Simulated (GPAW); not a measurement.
Consider CuI (P4/nmm).

```cif
data_structure
_symmetry_space_group_name_H-M 'P 1'
_symmetry_Int_Tables_number 1
_cell_length_a 4.0902
_cell_length_b 4.0902
_cell_length_c 6.5515
_cell_angle_alpha 90.000
_cell_angle_beta 90.000
_cell_angle_gamma 90.000
_cell_volume 109.60
loop_
_atom_site_label
_atom_site_type_symbol
_atom_site_fract_x
_atom_site_fract_y
_atom_site_fract_z
_atom_site_occupancy
I1 I 0.00000 0.50000 0.74303 1
I2 I 0.50000 0.00000 0.25697 1
Cu3 Cu 0.00000 0.00000 0.00000 1
Cu4 Cu 0.50000 0.50000 0.00000 1
```

Absorber: atom 3, with 4 I at 2.65 Å (distorted tetrahedral, site symmetry -4m2). Method: GPAW, LDA, full core hole (charged cell), 16-atom cell with 8.2 Å between holes, 2×2×2 k points, dipole transitions, Gaussian full width 1.55 eV up to 4 eV, rising linearly to 3.5 eV at 25 eV.

What does the Cu K edge look like?

Main maxima up to 30 eV above the zero (height): 4.4 eV (1.77), 10.0 eV (1.45), 15.4 eV (1.32), 21.8 eV (0.99) and 28.6 eV (0.95). A K edge sees empty p states on the absorber. The total-energy difference plus the lowest empty eigenvalue puts the zero at 8992.04 eV. One term is added: -29.79 eV, since the hole is spin-paired here and a spin-polarised one costs that much less in the free atom (computed apart). The photon energy is then 8962.25 eV. The tabulated edge of the element is 8979 eV. The functional and the charged cell's background leave an error in such absolute values: in the free atom LDA prices this hole 18.3 eV below PBE (computed apart), and PBE is itself good to a few eV.

The Cu K spectrum (energy from the lowest empty level; intensity scaled to a mean of 1 over the first 20 eV; polarised curves are means over the symmetry-equivalent atoms):

```csv
E (eV),isotropic,ε ⊥ c,ε ∥ c
-2.0,0.00,0.00,0.00
-1.5,0.00,0.00,0.00
-1.0,0.00,0.00,0.00
-0.5,0.01,0.01,0.01
0.0,0.04,0.05,0.03
0.5,0.11,0.13,0.06
1.0,0.26,0.32,0.14
1.5,0.52,0.62,0.33
2.0,0.83,0.94,0.62
2.5,1.11,1.20,0.94
3.0,1.35,1.40,1.26
3.5,1.54,1.52,1.56
4.0,1.70,1.62,1.87
4.5,1.76,1.58,2.13
5.0,1.62,1.38,2.10
5.5,1.32,1.12,1.71
6.0,1.03,0.94,1.21
6.5,0.83,0.84,0.81
7.0,0.72,0.77,0.62
7.5,0.77,0.80,0.71
8.0,0.94,0.93,0.97
8.5,1.14,1.09,1.23
9.0,1.30,1.24,1.43
9.5,1.41,1.36,1.50
10.0,1.45,1.47,1.42
10.5,1.42,1.55,1.16
11.0,1.31,1.56,0.83
11.5,1.12,1.40,0.56
12.0,0.88,1.11,0.41
12.5,0.67,0.79,0.42
13.0,0.57,0.58,0.56
13.5,0.64,0.55,0.82
14.0,0.83,0.67,1.16
14.5,1.07,0.88,1.46
15.0,1.26,1.09,1.58
15.5,1.32,1.24,1.47
16.0,1.26,1.30,1.18
16.5,1.12,1.25,0.86
17.0,0.94,1.11,0.60
17.5,0.77,0.93,0.46
18.0,0.65,0.75,0.43
18.5,0.58,0.63,0.50
19.0,0.59,0.57,0.62
19.5,0.65,0.58,0.79
20.0,0.75,0.64,0.97
20.5,0.86,0.72,1.13
21.0,0.94,0.79,1.24
21.5,0.98,0.84,1.26
22.0,0.98,0.86,1.21
22.5,0.94,0.87,1.08
23.0,0.89,0.88,0.93
23.5,0.85,0.89,0.77
24.0,0.81,0.90,0.64
24.5,0.80,0.92,0.55
25.0,0.79,0.92,0.52
25.5,0.79,0.92,0.55
26.0,0.81,0.90,0.63
26.5,0.83,0.87,0.75
27.0,0.87,0.85,0.90
27.5,0.91,0.83,1.05
28.0,0.94,0.82,1.17
28.5,0.95,0.81,1.22
29.0,0.94,0.81,1.21
29.5,0.92,0.81,1.14
30.0,0.90,0.83,1.03
30.5,0.89,0.87,0.91
31.0,0.90,0.93,0.82
31.5,0.93,1.01,0.77
32.0,0.97,1.08,0.75
```

The script folds with a Gaussian, whereas the core hole's own line is a Lorentzian, so the onset is too steep and the first peak too high. The mesh is coarse (0.48 Å⁻¹ between points), so small maxima may be mesh ripples. Lifetime broadening is put in by hand, and intensities beyond about 20 eV depend on it and on the partial waves. The structure is a computed Materials Project entry and may be a hypothetical form.

Wall times of the underlying runs (GPAW, LDA, CuI, cutoff 430 eV), all on 4 MPI ranks of Arm Neoverse V2, shared host:

| run | atoms | k-mesh | spectrum's k-mesh | empty bands | core hole | wall time |
| --- | --- | --- | --- | --- | --- | --- |
| SCF | 4 | 6×6×4 | – | – | – | 11 s |
| core-level spectrum | 16 | 2×2×2 | 2×2×2 | 263 | FCH | 2.9 min |

[Banner, clock and machine lines of the logs are left out without a mark of their own.]

[Logs are printed without paths, hosts, clocks, repeated set-up lines and the standing remarks that a program may print on its own settings, such as how far it seeks lower states.]

[Hosts, paths, dates, database ids (printed as entryN), source tags and the programs' standing remarks are cut or masked in the printed files.]

[Lists of maxima count a maximum above −3 eV only where it reaches 4 % of the highest in the window and stands out from its surroundings by 2 % of it (1.5 % where it reaches 55 %); shoulders and weaker maxima are passed over, and of the rest the first, up to two pre-edge ones and the few strongest are named.]
